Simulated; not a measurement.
## Ge (Fd-3m, 2 atoms in the cell): phonons and vibrational spectra

Aim: the vibrations of Ge (Fd-3m, 2 atoms in the cell), their spectra, and whether the structure is stable.

Calculated with an electronic-structure code; DFT PBEsol, scalar-relativistic, plane waves, PAW.

This is a report of a sequence of runs, with most program output left out.

### 1. Starting point

Symmetry: Fd-3m, No. 227, cubic system. Conventional cell: a = 5.658 Å, b = 5.658 Å, c = 5.658 Å, α = 90.00°, β = 90.00°, γ = 90.00°. Nearest to Ge lie 4 Ge at 2.45 Å.

Coordinates:

```cif
data_structure
_symmetry_space_group_name_H-M 'Fd-3m:1'
_symmetry_Int_Tables_number 227
_cell_length_a 5.6578
_cell_length_b 5.6578
_cell_length_c 5.6578
_cell_angle_alpha 90.000
_cell_angle_beta 90.000
_cell_angle_gamma 90.000
_cell_volume 181.11
loop_
_atom_site_label
_atom_site_type_symbol
_atom_site_symmetry_multiplicity
_atom_site_Wyckoff_symbol
_atom_site_fract_x
_atom_site_fract_y
_atom_site_fract_z
_atom_site_occupancy
Ge1 Ge 8 b 0.00000 0.00000 0.50000 1
```

### 2. Bringing the structure to rest

The cell and atoms are relaxed, since residual forces and stress would shift the frequencies.

The input, input.yaml:

```yaml
crystal:
  lattice:
    - [0.0, 2.82891, 2.82891]
    - [2.82891, 0.0, 2.82891]
    - [2.82891, 2.82891, 0.0]
  atoms:
    - { symbol: Ge, position: [0.0, 0.0, 0.0] }
    - { symbol: Ge, position: [0.25, 0.25, 0.25] }
kpoints:
  mp_grid: { grid: [12, 12, 12] }
hamiltonian:
  xc: pbesol
scf:
  occupations: { method: gaussian, width: 0.1 }
output:
  forces: true
  stress: true
  eigenvalues: true
relax:
  adjacent_minimum: "off"
  f_tol: 0.005
  max_steps: 80
  cell: { stress_tol: 0.05 }
```

Command:

```
dft run input.yaml --threads 4 --pin off --max-ram 7168MiB --backend cpu --events-out ev --progress --plain --runs-dir out
```

The job ended after 4 s (4 threads of AMD EPYC 7R43, shared host; peak memory 0.43 GiB).

Relaxation path:

```
step  energy less that of the first step (eV)  largest force component (eV/Å)  pressure (GPa)  volume (Å³)
   1                                   0.0000                          0.0000            0.65        45.28
   2                                  -0.0008                          0.0000            0.12        45.63
   3                                  -0.0008                          0.0000            0.00        45.71
  4*                                  -0.0009                          0.0000            0.00        45.71
```

Relaxation steps marked * repeat the geometry before them on a plane-wave basis chosen anew for their cell, so energy and pressure can jump there.

The run keeps the 48 symmetry operations that it works with, so distortions that break them were not tested.

```
conventional cell, symmetrised  before  after  change
                         a (Å)   5.658  5.676  +0.3 %
                         b (Å)   5.658  5.676  +0.3 %
                         c (Å)   5.658  5.676  +0.3 %
              volume (Å³/atom)   22.64  22.85  +1.0 %
```

Final coordinates:

```xyz
2
Lattice="0.0000 2.8379 2.8379 2.8379 0.0000 2.8379 2.8379 2.8379 0.0000" Properties=species:S:1:pos:R:3 pbc="T T T"
Ge    0.0000    0.0000    0.0000
Ge    1.4189    1.4189    1.4189
```

Numbers from this step:

| Item | Value |
| --- | --- |
| pressure | 0.002108 GPa |
| volume per atom | 22.85 Å³ |
| gap on the k-mesh | 0 eV |

In this step the volume went from 22.64 to 22.85 Å³/atom.

### 3. Relaxing to small forces for the phonons

Phonons need a cell at rest on their own settings, so the relaxation is repeated with tight tolerances on forces and stress, using the mesh and the filling of the phonon run that follows.

input.yaml, the sections that differ from step 2:

```yaml
crystal:
  lattice:
    - [0.0, 2.8378663191, 2.8378663191]
    - [2.8378663191, 0.0, 2.8378663191]
    - [2.8378663191, 2.8378663191, 0.0]
  atoms:
    - { symbol: Ge, position: [0.0, 0.0, 0.0] }
    - { symbol: Ge, position: [0.25, 0.25, 0.25] }
scf:
  occupations: { method: methfessel_paxton, width: 0.15 }
relax:
  adjacent_minimum: "off"
  f_tol: 0.001
  max_steps: 60
  cell: { stress_tol: 0.01 }
# kpoints, hamiltonian, output: as in step 2
```

Elapsed: 2.2 s, on 4 threads; peak memory 0.41 GiB.

Little changed from the start: no atom moved by 0.005 Å and no cell edge by 0.1 %.

Numbers from this step:

```yaml
pressure: -0.007896 GPa
```

The forces vanish by symmetry and the pressure is -0.008 GPa, within the tolerances set. The cell now holds 22.85 Å³/atom.

### 4. Linear response at the zone centre

The zone centre is the only wavevector solved here; it holds the modes that light can see, as far as symmetry allows. No field response is asked, since the mesh shows no gap.

Changes to input.yaml since step 3:

```diff
@@ -15,9 +15,4 @@
 output:
-  forces: true
-  stress: true
   eigenvalues: true
-relax:
-  adjacent_minimum: "off"
-  f_tol: 0.001
-  max_steps: 60
-  cell: { stress_tol: 0.01 }
+phonons:
+  method: dfpt
```

Wall time 7.7 s (4 threads); peak memory 0.73 GiB.

This step gave:

```yaml
sum_rule_residual_before_enforcement: 4.89e-6 eV/Å²
point_group: m-3m
highest_optical_mode_at_the_zone_centre_no_lo_to_term: 283.2 cm⁻¹
lowest_optical_zone_centre_mode: 283.2 cm⁻¹
```

Patterns of degenerate modes are one choice out of their space. Modes at Γ:

```
mode  frequency (cm⁻¹)  symmetry
   1               0.0  acoustic
   2               0.0  acoustic
   3               0.0  acoustic
   4             283.2       T2g
   5             283.2       T2g
   6             283.2       T2g
```

Displacements in mode 6 (283.2 cm⁻¹), the largest set to 1:
```
Ge1  0.00  1.00 -0.06
Ge2  0.00 -1.00  0.06
```

Before it was imposed, the acoustic sum rule was missed by 4.9e-6 eV/Å². Small misses are needed for a sound result but don't prove that mesh and cutoff are converged. The lowest optical mode is real, 283 cm⁻¹.

### 5. What came out

* space group after relaxation (within 0.01 Å): Fd-3m
* volume per atom: 22.9 Å³
* electronic character: no gap on this mesh
* highest optical mode at the zone centre (no LO-TO term): 283 cm⁻¹
* lowest optical zone-centre mode: 283 cm⁻¹
* imaginary modes at Γ (the only wavevector solved): none

**Reading.** The structure is stable against zone-centre distortions, since no mode there is imaginary; other wavevectors were not solved, so zone-boundary instabilities are untested. The optical modes at Γ form one degenerate level at 283 cm⁻¹. No dispersion was computed. Where the functional closes the gap at Γ, the partly filled states at that one point of a Γ-centred mesh soften the zone-centre modes by up to a few per cent. With no gap, or one that is small against the smearing, the frequencies hang on the k mesh and the smearing, most of all near Kohn anomalies. These are harmonic frequencies at zero temperature: anharmonic shifts, linewidths and thermal expansion are left out.

[Logs are printed without paths, hosts, clocks, repeated set-up lines and the standing remarks that a program may print on its own settings, such as how far it seeks lower states.]

[Hosts, paths, dates, database ids (printed as entryN), source tags and the programs' standing remarks are cut or masked in the printed files.]
